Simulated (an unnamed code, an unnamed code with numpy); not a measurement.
# Band extrema and thermoelectric coefficients of SnSe2, part 2 of 2

How do electrons and holes move in SnSe2? Find the band edges, their curvature and the transport coefficients against doping.

unnamed code; DFT PBEsol, scalar-relativistic, plane waves, PAW.

So far. Step 6 (Bands over the whole zone): On this path the gap is indirect, 0.53 eV, with the valence top between K and Γ and the conduction bottom between L and M. The least direct gap is 1.00 eV. Step 9 (Effective masses): The refined gap is 0.466 eV, 28 meV under the value on the ground-state mesh, which misses an extremum.

## Step 10: Boltzmann transport at constant relaxation time

The bands are interpolated by star functions and summed on a fine mesh. With rigid bands and one relaxation time τ, the Seebeck coefficient is free of τ and the conductivities scale with it.

This step: DFT PBEsol, scalar-relativistic, plane waves, PAW (unnamed code with numpy post-processing).

Numbers from this step:

- hole density-of-states mass at 300 K: 3.47 m_e, all valleys
- electron density-of-states mass at 300 K: 1.04 m_e, all valleys; rough where light
- gap used: 0.4664 eV

Rigid bands, constant relaxation time; rows that the mesh does not resolve are left out; y agrees with x. Transport, by row, the first 40 of 48 rows:

| T (K) | doping (cm^-3, + holes) | mu - E_VBM (eV) | S x (uV/K) | S z (uV/K) | sigma/tau x (1/(Ω m s)) | sigma/tau z (1/(Ω m s)) | kappa_e/tau x (W/(m K s)) | kappa_e/tau z (W/(m K s)) | S² sigma/tau x (W/(m K² s)) | S² sigma/tau z (W/(m K² s)) | R_H, B along z (cm³/C) | Lorenz number (1e-8 V²/K²) | conductivity mass (m_e) | minority/majority carriers | mean S with tau ~ 1/DOS (uV/K) |
| --- | --- | --- | --- | --- | --- | --- | --- | --- | --- | --- | --- | --- | --- | --- | --- |
| 300 | -1.00e21 | 0.7571 | -35.1 | -26.7 | 8.24e19 | 4.23e19 | 5.82e14 | 3.01e14 | 1.01e11 | 3.01e10 | -0.00444 | 2.36 | 0.408 | 3.10e-14 | -21.7 |
| 300 | -3.00e20 | 0.6027 | -79.2 | -60.7 | 2.70e19 | 1.87e19 | 1.81e14 | 1.18e14 | 1.69e11 | 6.90e10 | -0.0148 | 2.2 | 0.349 | 4.10e-11 | -42.8 |
| 300 | -1.00e20 | 0.5289 | -137.3 | -123.1 | 9.38e18 | 7.52e18 | 5.91e13 | 4.22e13 | 1.77e11 | 1.14e11 | -0.0444 | 2.04 | 0.322 | 2.10e-9 | -90.8 |
| 300 | -3.00e19 | 0.4785 | -223.2 | -211.8 | 2.86e18 | 2.41e18 | 1.70e13 | 1.26e13 | 1.43e11 | 1.08e11 | -0.148 | 1.91 | 0.312 | 4.90e-8 | -173.1 |
| 300 | -1.00e19 | 0.4442 | -312.1 | -301.5 | 9.59e17 | 8.16e17 | 5.55e12 | 4.16e12 | 9.35e10 | 7.42e10 | -0.444 | 1.86 | 0.309 | 5.60e-7 | -260.2 |
| 300 | -3.00e18 | 0.411 | -413.8 | -403.5 | 2.88e17 | 2.46e17 | 1.65e12 | 1.24e12 | 4.94e10 | 4.01e10 | -1.48 | 1.84 | 0.308 | 6.70e-6 | -361.1 |
| 300 | -1.00e18 | 0.382 | -507.8 | -497.6 | 9.62e16 | 8.23e16 | 5.51e11 | 4.18e11 | 2.48e10 | 2.04e10 | -4.44 | 1.85 | 0.308 | 6.20e-5 | -454.9 |
| 300 | -1.00e17 | 0.3223 | -702 | -687.3 | 9.70e15 | 8.32e15 | 7.55e10 | 8.10e10 | 4.78e9 | 3.93e9 | -44 | 2.79 | 0.307 | 0.0062 | -651.4 |
| 300 | 1.00e17 | 0.1909 | 822.7 | 803.6 | 2.76e15 | 5.59e15 | 9.07e10 | 8.69e10 | 1.87e9 | 3.61e9 | 66.8 | 8.05 | 0.766 | 0.0062 | 634.5 |
| 300 | 1.00e18 | 0.1315 | 668.2 | 623.6 | 2.68e16 | 5.50e16 | 1.99e11 | 2.87e11 | 1.20e10 | 2.14e10 | 7.37 | 2.1 | 0.778 | 6.30e-5 | 547.2 |
| 300 | 3.00e18 | 0.1029 | 574.2 | 529.4 | 8.04e16 | 1.65e17 | 5.77e11 | 8.45e11 | 2.65e10 | 4.62e10 | 2.46 | 2.05 | 0.779 | 6.90e-6 | 454 |
| 300 | 1.00e19 | 0.0714 | 471.7 | 426.5 | 2.68e17 | 5.46e17 | 1.91e12 | 2.80e12 | 5.95e10 | 9.94e10 | 0.742 | 2.04 | 0.782 | 6.10e-7 | 351.9 |
| 300 | 3.00e19 | 0.0419 | 380.1 | 334.3 | 8.00e17 | 1.61e18 | 5.66e12 | 8.29e12 | 1.15e11 | 1.80e11 | 0.25 | 2.03 | 0.79 | 6.50e-8 | 261.5 |
| 300 | 1.00e20 | 0.0073 | 285.5 | 238.1 | 2.64e18 | 5.11e18 | 1.82e13 | 2.66e13 | 2.15e11 | 2.90e11 | 0.0779 | 2.02 | 0.813 | 5.10e-9 | 172 |
| 300 | 3.00e20 | -0.03 | 207.4 | 159.2 | 7.92e18 | 1.37e19 | 5.11e13 | 7.34e13 | 3.40e11 | 3.48e11 | 0.0279 | 1.98 | 0.858 | 4.10e-10 | 112.6 |
| 300 | 1.00e21 | -0.0873 | 123.7 | 86.7 | 2.80e19 | 3.61e19 | 1.69e14 | 2.16e14 | 4.29e11 | 2.71e11 | 0.00891 | 2.01 | 0.918 | 1.30e-11 | 73.4 |
| 600 | -1.00e21 | 0.7508 | -68.3 | -52.9 | 8.12e19 | 4.13e19 | 1.06e15 | 5.36e14 | 3.79e11 | 1.16e11 | -0.00447 | 2.18 | 0.415 | 2.60e-7 | -41.1 |
| 600 | -3.00e20 | 0.5848 | -137.7 | -113.7 | 2.63e19 | 1.68e19 | 3.13e14 | 1.84e14 | 4.98e11 | 2.17e11 | -0.0148 | 1.95 | 0.365 | 2.20e-5 | -92.7 |
| 600 | -1.00e20 | 0.4942 | -216.5 | -192.5 | 9.03e18 | 6.41e18 | 1.04e14 | 6.40e13 | 4.23e11 | 2.37e11 | -0.0444 | 1.86 | 0.346 | 3.70e-4 | -162 |
| 600 | -3.00e19 | 0.4193 | -311.3 | -286.7 | 2.76e18 | 2.04e18 | 3.49e13 | 2.40e13 | 2.67e11 | 1.67e11 | -0.147 | 2.07 | 0.337 | 0.0053 | -255.1 |
| 600 | -1.00e19 | 0.3609 | -385.2 | -349.7 | 9.75e17 | 7.36e17 | 2.30e13 | 2.17e13 | 1.45e11 | 9.00e10 | -0.409 | 4.2 | - | 0.047 | -340.1 |
| 600 | -3.00e18 | 0.3129 | -380.8 | -294.1 | 4.24e17 | 3.39e17 | 3.32e13 | 3.64e13 | 6.14e10 | 2.93e10 | -0.845 | 14.4 | - | 0.29 | -399.8 |
| 600 | -1.00e18 | 0.2922 | -314.3 | -182.9 | 3.13e17 | 2.67e17 | 4.21e13 | 4.49e13 | 3.09e10 | 8.94e9 | -0.98 | 24.1 | - | 0.65 | -409.6 |
| 600 | -1.00e17 | 0.2822 | -257.6 | -104.5 | 2.78e17 | 2.48e17 | 4.67e13 | 4.81e13 | 1.84e10 | 2.71e9 | -0.97 | 29.3 | - | 0.96 | -406.4 |
| 600 | 1.00e17 | 0.2799 | -242.5 | -85.1 | 2.72e17 | 2.45e17 | 4.77e13 | 4.87e13 | 1.60e10 | 1.77e9 | -0.958 | 30.5 | - | 0.96 | -404.6 |
| 600 | 1.00e18 | 0.2699 | -164.8 | 6.9 | 2.49e17 | 2.37e17 | 5.15e13 | 5.02e13 | 6.76e9 | 11300000 | -0.852 | 34.8 | - | 0.65 | -391.4 |
| 600 | 3.00e18 | 0.2494 | 33.1 | 197.5 | 2.31e17 | 2.48e17 | 5.52e13 | 4.84e13 | 2.52e8 | 9.65e9 | -0.408 | 37.3 | - | 0.3 | -327.6 |
| 600 | 1.00e19 | 0.2025 | 397.5 | 432.6 | 3.32e17 | 4.32e17 | 4.02e13 | 3.07e13 | 5.25e10 | 8.09e10 | 0.393 | 16.9 | - | 0.048 | 18.5 |
| 600 | 3.00e19 | 0.1473 | 456.4 | 424.5 | 8.36e17 | 1.15e18 | 2.35e13 | 2.16e13 | 1.74e11 | 2.07e11 | 0.247 | 4.05 | 0.905 | 0.0058 | 297.4 |
| 600 | 1.00e20 | 0.0833 | 375.8 | 334.5 | 2.73e18 | 3.70e18 | 3.37e13 | 4.17e13 | 3.85e11 | 4.14e11 | 0.0802 | 1.98 | 0.924 | 5.10e-4 | 278.6 |
| 600 | 3.00e20 | 0.0208 | 285.6 | 246.2 | 8.18e18 | 1.06e19 | 8.91e13 | 1.16e14 | 6.67e11 | 6.43e11 | 0.027 | 1.82 | 0.941 | 5.10e-5 | 202.5 |
| 600 | 1.00e21 | -0.0604 | 188.1 | 158.4 | 2.74e19 | 3.13e19 | 2.98e14 | 3.76e14 | 9.71e11 | 7.85e11 | 0.00799 | 1.88 | 0.981 | 3.20e-6 | 124.3 |
| 900 | -1.00e21 | 0.7373 | -98.4 | -77.9 | 7.90e19 | 3.94e19 | 1.46e15 | 6.99e14 | 7.65e11 | 2.39e11 | -0.00455 | 2.03 | 0.428 | 7.90e-5 | -58.1 |
| 900 | -3.00e20 | 0.5556 | -178.4 | -151.6 | 2.55e19 | 1.52e19 | 4.48e14 | 2.50e14 | 8.13e11 | 3.49e11 | -0.0149 | 1.92 | 0.384 | 0.0027 | -129.8 |
| 900 | -1.00e20 | 0.4454 | -253.2 | -219 | 9.06e18 | 5.84e18 | 2.24e14 | 1.62e14 | 5.81e11 | 2.80e11 | -0.0422 | 2.83 | - | 0.033 | -205.8 |
| 900 | -3.00e19 | 0.3624 | -274.6 | -206 | 3.75e18 | 2.60e18 | 2.64e14 | 2.41e14 | 2.83e11 | 1.10e11 | -0.0933 | 8.47 | - | 0.25 | -272 |
| 900 | -1.00e19 | 0.3263 | -229.2 | -125.7 | 2.67e18 | 1.98e18 | 3.35e14 | 3.04e14 | 1.40e11 | 3.12e10 | -0.112 | 14.8 | - | 0.61 | -291.4 |
| 900 | -3.00e18 | 0.3127 | -195 | -77.5 | 2.40e18 | 1.84e18 | 3.66e14 | 3.25e14 | 9.13e10 | 1.11e10 | -0.113 | 17.7 | - | 0.86 | -294.3 |
| 900 | -1.00e18 | 0.3087 | -183.2 | -61.9 | 2.34e18 | 1.81e18 | 3.74e14 | 3.30e14 | 7.84e10 | 6.96e9 | -0.112 | 18.5 | - | 0.95 | -294.4 |
| 900 | -1.00e17 | 0.307 | -177.6 | -54.7 | 2.31e18 | 1.80e18 | 3.78e14 | 3.32e14 | 7.28e10 | 5.40e9 | -0.111 | 18.8 | - | 1 | -294.4 |

Mean of the diagonal. Table of Seebeck coefficient by p-type doping:

| p-type doping (cm^-3) | 300 K (μV/K) | 600 K (μV/K) | 900 K (μV/K) |
| --- | --- | --- | --- |
| 1.0e17 | 816 | -190 | -135 |
| 1.0e18 | 653 | -108 | -129 |
| 3.0e18 | 559 | 87.9 | -114 |
| 1.0e19 | 457 | 409 | -58.8 |
| 3.0e19 | 365 | 446 | 103 |
| 1.0e20 | 270 | 362 | 322 |
| 3.0e20 | 191 | 272 | 313 |
| 1.0e21 | 111 | 178 | 226 |

Density of states against energy, zero at the valence-band maximum; read off at these points:

| energy (eV) | density of states (states/eV/cell) |
| --- | --- |
| -1.50 | 1.98 |
| -1.40 | 2.39 |
| -1.30 | 2.42 |
| -1.20 | 2.57 |
| -1.10 | 2.52 |
| -1.00 | 2.72 |
| -0.90 | 2.76 |
| -0.80 | 2.73 |
| -0.70 | 3.48 |
| -0.60 | 3.88 |
| -0.50 | 4.19 |
| -0.42 | 4.70 |
| -0.40 | 3.70 |
| -0.30 | 3.40 |
| -0.20 | 2.15 |
| -0.10 | 1.46 |
| 0.00 | 0.127 |
| 0.10 | 0 |
| 0.20 | 0 |
| 0.30 | 0 |
| 0.40 | 0 |
| 0.50 | 0.11 |
| 0.60 | 0.267 |
| 0.70 | 0.418 |
| 0.80 | 0.449 |
| 0.90 | 0.512 |
| 1.00 | 0.638 |
| 1.10 | 0.99 |
| 1.20 | 1.24 |
| 1.30 | 1.81 |
| 1.40 | 1.55 |
| 1.50 | 1.46 |
| 1.60 | 1.38 |
| 1.70 | 1.42 |
| 1.80 | 1.42 |
| 1.90 | 1.48 |

The hot, lightly doped rows show conduction by both carriers. Its onset is set by the gap, which a semilocal level does not get right.

Settings: bands on 18×18×8 points, 1515 star functions (5 a point), sums on 90×90×50; no shift of the gap.

The thermal density-of-states mass of electrons, 1.0 mₑ, agrees with 1.0 mₑ from the curvature and the valley count.

## Step 11: Outcome

| Quantity | Value |
| --- | --- |
| gap | 0.466 eV, indirect |
| valence-band maximum | k = (0.08, 0.08, 0) |
| conduction-band minimum | k = (0, 0.45, 0.34) |
| electron masses (mₑ) | 0.181, 0.281, 0.615 |
| electron valleys | 6 |
| hole masses (mₑ) | 0.354, 1.59, 1.94 |
| hole valleys | 6 |
| Seebeck coefficient at 300 K, n-type 1e19 cm⁻³ (x, y, z) | -312, -312, -302 µV/K |
| Seebeck coefficient at 300 K, p-type 1e19 cm⁻³ (x, y, z) | 472, 472, 426 µV/K |

What this shows: SnSe2 has an indirect gap of 0.47 eV at this level, from k = (0.08, 0.08, 0) to k = (0, 0.45, 0.34), with conductivity masses of 0.28 mₑ (from the curvature) for electrons and 0.76 mₑ for holes. The conduction valley is strongly anisotropic: its heaviest mass is 3.4 times its lightest. At 1e20 cm⁻³ and 300 K the power factor over τ is larger for holes, by a factor of 1.5; equal relaxation times are assumed, which favours heavy bands. At low doping and high temperature, carriers excited across this gap cut the Seebeck coefficient and raise the Lorenz number. Between 1e17 and 1e18 cm⁻³ the Seebeck coefficient of electrons falls by 193 µV/K, the (k/e) ln 10 = 198 µV/K a decade of a non-degenerate gas. Semilocal functionals usually give gaps that are too small, and light masses that are too light along with them. Spin–orbit coupling is left out, which can shift and split bands of the heavier elements. If the crystal is layered, the relaxed spacing and all that follows from it lack the dispersion forces that bind the layers.

Wall times in the study that this comes from, which may hold more runs than are used here (unnamed code, PBEsol, SnSe2, 3 atoms, cutoff 420 eV), all on 1 × NVIDIA GB200 with 16 threads of Arm Neoverse V2, shared host:

| run | k-mesh | dense mesh | runs | wall time |
| --- | --- | --- | --- | --- |
| SCF | 6×6×4 | – | 1 | 2.1 s |
| cell relaxation | 9×9×6 | – | 1 | 4.6 s |
| cell relaxation | 12×12×6 | – | 2 | 2.9 to 3.9 s each |
| SCF, dense-mesh levels and bands, from a saved state | 12×12×6 | 18×18×8 | 1 | 3.1 s |
| SCF and states at listed k-points, from a saved state | 12×12×6 | – | 3 | 1.6 to 2.3 s each |

[Hosts, paths, dates, database ids (printed as entryN), source tags and the programs' standing remarks are cut or masked in the printed files.]
